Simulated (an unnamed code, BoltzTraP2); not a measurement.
# Strain and the band edges of AlGaN2

Wanted: volume and shear deformation potentials of AlGaN2, with elastic constants from the same runs. The cell was relaxed beforehand at this level; its volume lies 2.5 % under that of the starting entry.

Method: DFT LDA, scalar-relativistic, plane waves, PAW, in the unnamed code.

### 1. The structure

It takes space group P-4m2 (No. 115, tetragonal). Conventional cell: a = 3.115 Å, b = 3.115 Å, c = 4.384 Å, α = 90.00°, β = 90.00°, γ = 90.00°. Al has 4 N at 1.88 Å nearest. Nearest to Ga lie 4 N at 1.93 Å. N has 2 Al at 1.88 Å and 2 Ga at 1.93 Å nearest. Farther neighbours and most contacts between anions are not listed.

### 2. Tighter thresholds

The runs that follow take small differences, which need a base closer to rest than an ordinary relaxation gives.

Contents of input.yaml:

```yaml
crystal:
  lattice:
    - [3.1152864404, 0.0, 0.0]
    - [0.0, 3.1152864404, 0.0]
    - [0.0, 0.0, 4.3843303939]
  atoms:
    - { symbol: Al, position: [0.5, 0.5, 0.5] }
    - { symbol: Ga, position: [0.0, 0.0, 0.0] }
    - { symbol: "N", position: [0.5, 0.0, 0.740051333] }
    - { symbol: "N", position: [0.0, 0.5, 0.259948667] }
kpoints:
  mp_grid: { grid: [8, 8, 6] }
hamiltonian:
  xc: lda
scf:
  occupations: { method: fixed }
output:
  forces: true
  stress: true
  eigenvalues: true
relax:
  adjacent_minimum: "off"
  f_tol: 0.001
  max_steps: 60
  cell: { stress_tol: 0.01 }
```

Run with:

```bash
$ dft run input.yaml --threads 2 --pin off --max-ram 5120MiB --backend cpu --events-out ev --progress --plain --runs-dir out
```

Numbers of over 12 decimals in the logs are rounded to 6 here.

What it wrote:

```text
Engine: dft, aarch64-unknown-linux-gnu
Pseudopotentials: kind: paw
Pseudopotential: Al, paw, valence charge 3, recommended cutoff 420 eV (normal), Al.paw
Pseudopotential: Ga, paw, valence charge 13, recommended cutoff 420 eV (normal), Ga.paw
Pseudopotential: N, paw, valence charge 5, recommended cutoff 420 eV (normal), N.paw
Functional definition: SPW92
  exchange = slater_x
  correlation = pw_c
[...]
F+E_penalty+E_count = -4971.89180028 eV   max|allowed force component| = 6.059e-4 eV/Å   (the final SCF, on the basis selected at the relaxed cell)
  cell:  # Å, volume = 42.5500 Å³
    - [3.1152864404, 0.0, 0.0]
    - [0.0, 3.1152864404, 0.0]
    - [0.0, 0.0, 4.3843303939]
  atoms:
    - { symbol: Al, position: [0.5, 0.5, 0.5] }
    - { symbol: Ga, position: [0.0, 0.0, 0.0] }
    - { symbol: N, position: [0.5, 0.0, 0.740051333] }
    - { symbol: N, position: [0.0, 0.5, 0.259949] }
[key lines of the parts left out:]
SCF converged after 6 iterations
Free energy (F): -4971.891800 eV
Fermi energy:    8.417615 eV
P = ⅓ Tr σ = -0.0065 GPa (-0.065 kbar)
```

The job ended after 4.2 s (2 threads of Arm Neoverse V2, shared host; peak memory 0.35 GiB).

Little changed from the start: no atom moved by 0.005 Å and no cell edge by 0.1 %.

This step gave:

* free energy: -4971.8918 eV
* pressure: -0.006500 GPa
* energy per atom: -1242.9730 eV
* volume per atom: 10.64 Å³
* VBM k: 0, 0, 0
* CBM k: 0, 0, 0
* gap on the ground-state mesh: 3.055 eV
* direct gap on the ground-state mesh: 3.055 eV

### 3. Effective masses

The curvature is taken from levels at small steps around each extremum, in 13 directions and at two step lengths.

input.yaml, the sections that differ from step 2:

```yaml
scf:
  occupations: { method: gaussian, width: 0.01 }
  n_extra_bands: 10
output:
  eigenvalues: true
  eigenstates:
    kpoints:
      - [0.0, 0.0, 0.0]
      - [0.003966506, 0.0, 0.0]
      - [0.0, 0.003966506, 0.0]
      - [0.0, 0.0, 0.005582303]
      - [0.002804743, 0.002804743, 0.0]
      - [0.002804743, -0.002804743, 0.0]
      - [0.002804743, 0.0, 0.003947284]
      - [0.002804743, 0.0, -0.003947284]
      [... 204 more points cut here ...]
checkpoint:
  read: start.run
  write: ck
  compress: false
  write_wavefunctions: false
  write_every: 100000
# crystal, kpoints, hamiltonian: as in step 2
# relax: removed
```

What it wrote:

```text
[...]
Crystal: 4 atoms, lattice volume = 42.550 Å³
Basis set: ecut = 420 eV, 847 PW (Γ)
Bands: 23, of which v1, the nominal top of the filled ones, is band 13 counted from 1 (12 counted from 0)
Symmetry: 8 space group operations
[...]
k-points: 60 of 384 (time reversal used)
[...]
--- Band table (eV; the first three rows and the last of 60) ---
  k-point 0: bands = [... 9 lower, 6.0135, 8.1942, 8.4176, 8.4176, 11.4724, 11.9226, 15.9999, 19.7157, ... 6 higher]
  k-point 1: bands = [... 9 lower, 6.1392, 7.6324, 8.2320, 8.2320, 11.9296, 12.4306, 16.1529, 19.2114, ... 6 higher]
  k-point 2: bands = [... 9 lower, 6.4813, 6.5822, 7.7723, 7.7723, 12.9298, 13.4255, 16.4845, 18.0718, ... 6 higher]
  k-point 59: bands = [... 9 lower, 4.3024, 5.0705, 5.0752, 5.0752, 14.5846, 14.5846, 17.4372, 19.3172, ... 6 higher]
[key lines of the parts left out:]
SCF converged after 6 iterations
Free energy (F): -4971.891800 eV
Fermi energy:    9.945034 eV
```

It took 8.3 s on 2 threads; peak memory 0.35 GiB.

Numbers from this step:

```
gap                             : 3.055 eV
least direct gap at the extrema : 3.055 eV
```

Principal masses from central differences at 0.008 and 0.03 1/Å; none where several bands meet, where no mass tensor could be fitted or where the gap at the point is too small for a parabola. Band extrema:

| band | point | k1 | k2 | k3 | valleys in the zone | degeneracy | E - E_VBM (eV) | direct gap there (eV) | m1 (m_e) | m2 (m_e) | m3 (m_e) | DOS mass of one valley (m_e) | conductivity mass (m_e) | non-parabolicity (1/eV) |
| --- | --- | --- | --- | --- | --- | --- | --- | --- | --- | --- | --- | --- | --- | --- |
| conduction | Γ | 0 | 0 | 0 | 1 | 1 | 3.055 | 3.055 | 0.246 | 0.246 | 0.391 | 0.287 | 0.28 | - |
| conduction | M | -0.5 | -0.5 | 0 | 1 | 2 | 3.261 | 5.577 | - | - | - | - | - | - |
| valence | Γ | 0 | 0 | 0 | 1 | 2 | 0 | 3.055 | - | - | - | - | - | - |
| valence | R | 0 | -0.5 | -0.5 | 2 | 1 | -0.5972 | 5.917 | - | - | - | - | - | - |

The refined gap is 3.055 eV, within a few meV of the value on the ground-state mesh.

### 4. Strained cell: uniform, +0.5 %

Uniform scaling of the cell gives the volume potentials and the stiffness against it.

The cell differs from the one that the last finished run ended in (a 3.115 → 3.131 Å, b 3.115 → 3.131 Å, c 4.384 → 4.406 Å).

Contents of input.yaml:

```yaml
crystal:
  lattice:
    - [3.1308628726, 0.0, 0.0]
    - [0.0, 3.1308628726, 0.0]
    - [0.0, 0.0, 4.4062520459]
  atoms:
    - { symbol: Al, position: [0.5, 0.5, 0.5] }
    - { symbol: Ga, position: [0.0, 0.0, 0.0] }
    - { symbol: "N", position: [0.5, 0.0, 0.740051333] }
    - { symbol: "N", position: [0.0, 0.5, 0.259948667] }
kpoints:
  mp_grid: { grid: [6, 6, 4] }
hamiltonian:
  xc: lda
scf:
  occupations: { method: gaussian, width: 0.01 }
  n_extra_bands: 8
output:
  forces: true
  stress: true
  eigenvalues: true
  eigenstates: { kpoints: [[0.0, 0.0, 0.0], [0.5, 0.5, 0.0], [0.0, 0.0, 0.0]] }
  write_potential: true
  volumetric_format: npy
relax:
  adjacent_minimum: "off"
  f_tol: 0.002
  max_steps: 30
```

What it wrote:

```text
[...]
--- Relaxed structure (2 steps of the walk, 2 accepted, 0 SCFs on fresh bases) ---
  F+E_penalty+E_count = -4971.88373834 eV   max|allowed force component| = 1.192e-3 eV/Å
  atoms:
    - { symbol: Al, position: [0.500000, 0.500000, 0.500000] }
    - { symbol: Ga, position: [0, 0.0, 0.0] }
    - { symbol: N, position: [0.500000, 0.0, 0.740063] }
    - { symbol: N, position: [0, 0.500000, 0.259937] }
[key lines of the parts left out:]
SCF converged after 6 iterations
Free energy (F): -4971.883738 eV
Fermi energy:    9.692497 eV
P = ⅓ Tr σ = -3.0122 GPa (-30.122 kbar)
```

Run time: 2.6 s. Hardware: 2 threads; peak memory 0.33 GiB; 5 s of CPU time.

No atom moved by 0.005 Å in the relaxation.

A gap read on the k-mesh alone can miss the band edges.

From the run's Fermi level; bands 1 to 13 are filled. Levels at the listed points:

| k1 | k2 | k3 | band 11 (eV) | band 12 (eV) | band 13 (eV) | band 14 (eV) | band 15 (eV) | band 16 (eV) |
| --- | --- | --- | --- | --- | --- | --- | --- | --- |
| 0 | 0 | 0 | -1.686 | -1.471 | -1.471 | 1.471 | 2.018 | 6.025 |
| 0.5 | 0.5 | 0 | -3.774 | -3.774 | -3.755 | 1.784 | 1.784 | 4.796 |
| 0 | 0 | 0 | -1.686 | -1.471 | -1.471 | 1.471 | 2.018 | 6.025 |

The pressure is -3.01 GPa.

### 5. Strained cell: uniform, -0.5 %

The opposite sign, so that central differences cancel the even orders.

The cell differs from the one that the last finished run ended in (a 3.131 → 3.100 Å, b 3.131 → 3.100 Å, c 4.406 → 4.362 Å).

input.yaml, as its differences from that of step 4:

```diff
@@ -2,5 +2,5 @@
   lattice:
-    - [3.1308628726, 0.0, 0.0]
-    - [0.0, 3.1308628726, 0.0]
-    - [0.0, 0.0, 4.4062520459]
+    - [3.0997100082, 0.0, 0.0]
+    - [0.0, 3.0997100082, 0.0]
+    - [0.0, 0.0, 4.3624087419]
   atoms:
```

What it wrote:

```text
[...]
Crystal: 4 atoms, lattice volume = 41.915 Å³
Basis set: ecut = 420 eV, 823 PW (Γ)
Bands: 21, of which v1, the nominal top of the filled ones, is band 13 counted from 1 (12 counted from 0)
Symmetry: 8 space group operations
[...]
k-points: 30 of 144 (time reversal used)
[...]
k-point 29: bands = [... 9 lower, 4.4303, 5.2200, 5.2200, 5.2252, 14.8199, 14.8199, 17.8064, 19.5871, ... 4 higher]
--- Relaxed structure (3 steps of the walk, 3 accepted, 0 SCFs on fresh bases) ---
  F+E_penalty+E_count = -4971.88370516 eV   max|allowed force component| = 1.049e-5 eV/Å
  atoms:
    - { symbol: Al, position: [0.5, 0.5, 0.500000] }
    - { symbol: Ga, position: [0, 0, 0] }
    - { symbol: N, position: [0.5, 0, 0.739990] }
    - { symbol: N, position: [0, 0.5, 0.260010] }
[key lines of the parts left out:]
SCF converged after 6 iterations
Free energy (F): -4971.883705 eV
Fermi energy:    10.203398 eV
P = ⅓ Tr σ = 3.1889 GPa (31.889 kbar)
```

The job ended after 3.6 s (2 threads; peak memory 0.33 GiB; 6.9 s of CPU time).

No atom moved by 0.005 Å in the relaxation.

From the run's Fermi level; bands 1 to 13 are filled. Levels at the listed points:

| k1 | k2 | k3 | band 11 (eV) | band 12 (eV) | band 13 (eV) | band 14 (eV) | band 15 (eV) | band 16 (eV) |
| --- | --- | --- | --- | --- | --- | --- | --- | --- |
| 0 | 0 | 0 | -1.818 | -1.583 | -1.583 | 1.583 | 1.936 | 6.083 |
| 0.5 | 0.5 | 0 | -3.957 | -3.957 | -3.933 | 1.682 | 1.682 | 4.857 |
| 0 | 0 | 0 | -1.818 | -1.583 | -1.583 | 1.583 | 1.936 | 6.083 |

The pressure is 3.19 GPa.

### 6. Strained cell: along x, +0.5 %

A stretch along x gives the potentials and stresses for that axis.

The cell differs from the one that the last finished run ended in (a 3.100 → 3.131 Å, b 3.100 → 3.115 Å, c 4.362 → 4.384 Å).

input.yaml, as its differences from that of step 5:

```diff
@@ -2,5 +2,5 @@
   lattice:
-    - [3.0997100082, 0.0, 0.0]
-    - [0.0, 3.0997100082, 0.0]
-    - [0.0, 0.0, 4.3624087419]
+    - [3.1308628726, 0.0, 0.0]
+    - [0.0, 3.1152864404, 0.0]
+    - [0.0, 0.0, 4.3843303939]
   atoms:
```

What it wrote:

```text
[...]
Crystal: 4 atoms, lattice volume = 42.763 Å³
Basis set: ecut = 420 eV, 851 PW (Γ)
Bands: 21, of which v1, the nominal top of the filled ones, is band 13 counted from 1 (12 counted from 0)
Symmetry: 4 space group operations
[...]
k-points: 48 of 144 (time reversal used)
[...]
k-point 47: bands = [... 9 lower, 4.2597, 5.0197, 5.0268, 5.0276, 14.5156, 14.5302, 17.3187, 19.2192, ... 4 higher]
--- Relaxed structure (5 steps of the walk, 5 accepted, 0 SCFs on fresh bases) ---
  F+E_penalty+E_count = -4971.88859576 eV   max|allowed force component| = 2.663e-5 eV/Å
  atoms:
    - { symbol: Al, position: [0.500000, 0.5, 0.499661] }
    - { symbol: Ga, position: [0, 0, -0.000407751] }
    - { symbol: N, position: [0.500000, 0, 0.740385] }
    - { symbol: N, position: [0, 0.5, 0.260362] }
[key lines of the parts left out:]
SCF converged after 6 iterations
Free energy (F): -4971.888596 eV
Fermi energy:    9.868343 eV
P = ⅓ Tr σ = -1.0393 GPa (-10.393 kbar)
```

Wall time 8.7 s (2 threads); peak memory 0.35 GiB; 17 s of CPU time.

Hardly anything moved in the relaxation; the energy changed by under 0.2 meV an atom.

From the run's Fermi level; bands 1 to 13 are filled. Levels at the listed points:

| k1 | k2 | k3 | band 11 (eV) | band 12 (eV) | band 13 (eV) | band 14 (eV) | band 15 (eV) | band 16 (eV) |
| --- | --- | --- | --- | --- | --- | --- | --- | --- |
| 0 | 0 | 0 | -1.73 | -1.538 | -1.5 | 1.5 | 1.974 | 6.011 |
| 0.5 | 0.5 | 0 | -3.837 | -3.833 | -3.814 | 1.745 | 1.75 | 4.825 |
| 0 | 0 | 0 | -1.73 | -1.538 | -1.5 | 1.5 | 1.974 | 6.011 |

### 7. Strained cell: along x, -0.5 %

The opposite sign, so that central differences cancel the even orders.

The cell differs from the one that the last finished run ended in (a 3.131 → 3.100 Å).

input.yaml, as its differences from that of step 6:

```diff
@@ -2,3 +2,3 @@
   lattice:
-    - [3.1308628726, 0.0, 0.0]
+    - [3.0997100082, 0.0, 0.0]
     - [0.0, 3.1152864404, 0.0]
```

What it wrote:

```text
[...]
Crystal: 4 atoms, lattice volume = 42.337 Å³
Basis set: ecut = 420 eV, 827 PW (Γ)
Bands: 21, of which v1, the nominal top of the filled ones, is band 13 counted from 1 (12 counted from 0)
Symmetry: 4 space group operations
[...]
k-points: 48 of 144 (time reversal used)
[...]
--- Relaxed structure (4 steps of the walk, 4 accepted, 0 SCFs on fresh bases) ---
  F+E_penalty+E_count = -4971.88851453 eV   max|allowed force component| = 1.201e-4 eV/Å
  atoms:
    - { symbol: Al, position: [0.500000, 0.500000, 0.500351] }
    - { symbol: Ga, position: [0, 0, 0.000421425] }
    - { symbol: N, position: [0.500000, 0, 0.739674] }
    - { symbol: N, position: [0, 0.500000, 0.259553] }
[key lines of the parts left out:]
SCF converged after 6 iterations
Free energy (F): -4971.888515 eV
Fermi energy:    10.042792 eV
P = ⅓ Tr σ = 1.0331 GPa (10.331 kbar)
```

It took 7.1 s on 2 threads; peak memory 0.35 GiB; 14 s of CPU time.

No atom moved by 0.005 Å in the relaxation.

From the run's Fermi level; bands 1 to 13 are filled. Levels at the listed points:

| k1 | k2 | k3 | band 11 (eV) | band 12 (eV) | band 13 (eV) | band 14 (eV) | band 15 (eV) | band 16 (eV) |
| --- | --- | --- | --- | --- | --- | --- | --- | --- |
| 0 | 0 | 0 | -1.791 | -1.573 | -1.534 | 1.534 | 1.96 | 6.081 |
| 0.5 | 0.5 | 0 | -3.916 | -3.912 | -3.89 | 1.697 | 1.702 | 4.81 |
| 0 | 0 | 0 | -1.791 | -1.573 | -1.534 | 1.534 | 1.96 | 6.081 |

### 8. Strained cell: along z, +0.5 %

A stretch along z gives the potentials and stresses for that axis.

The cell differs from the one that the last finished run ended in (a 3.100 → 3.115 Å, c 4.384 → 4.406 Å).

input.yaml, as its differences from that of step 7:

```diff
@@ -2,5 +2,5 @@
   lattice:
-    - [3.0997100082, 0.0, 0.0]
+    - [3.1152864404, 0.0, 0.0]
     - [0.0, 3.1152864404, 0.0]
-    - [0.0, 0.0, 4.3843303939]
+    - [0.0, 0.0, 4.4062520459]
   atoms:
```

What it wrote:

```text
[...]
Crystal: 4 atoms, lattice volume = 42.763 Å³
Basis set: ecut = 420 eV, 855 PW (Γ)
Bands: 21, of which v1, the nominal top of the filled ones, is band 13 counted from 1 (12 counted from 0)
Symmetry: 8 space group operations
[...]
k-points: 30 of 144 (time reversal used)
[...]
k-point 29: bands = [... 9 lower, 4.2645, 5.0229, 5.0305, 5.0305, 14.4774, 14.4774, 17.3087, 19.2431, ... 4 higher]
--- Relaxed structure (3 steps of the walk, 3 accepted, 0 SCFs on fresh bases) ---
  F+E_penalty+E_count = -4971.88880431 eV   max|allowed force component| = 1.534e-5 eV/Å
  atoms:
    - { symbol: Al, position: [0.5, 0.5, 0.5] }
    - { symbol: Ga, position: [0, 0.0, 0.0] }
    - { symbol: N, position: [0.5, 0.0, 0.740127] }
    - { symbol: N, position: [0, 0.5, 0.259873] }
[key lines of the parts left out:]
SCF converged after 6 iterations
Free energy (F): -4971.888804 eV
Fermi energy:    9.864741 eV
P = ⅓ Tr σ = -1.0311 GPa (-10.311 kbar)
```

Wall time 3.7 s (2 threads); peak memory 0.33 GiB.

(Part 1 of 2 ends here.)

[Launcher and loader lines and one remark on files are left out of these logs.]

[Logs are printed without paths, hosts, clocks, repeated set-up lines and the standing remarks that a program may print on its own settings, such as how far it seeks lower states.]

[Hosts, paths, dates, database ids (printed as entryN), source tags and the programs' standing remarks are cut or masked in the printed files.]
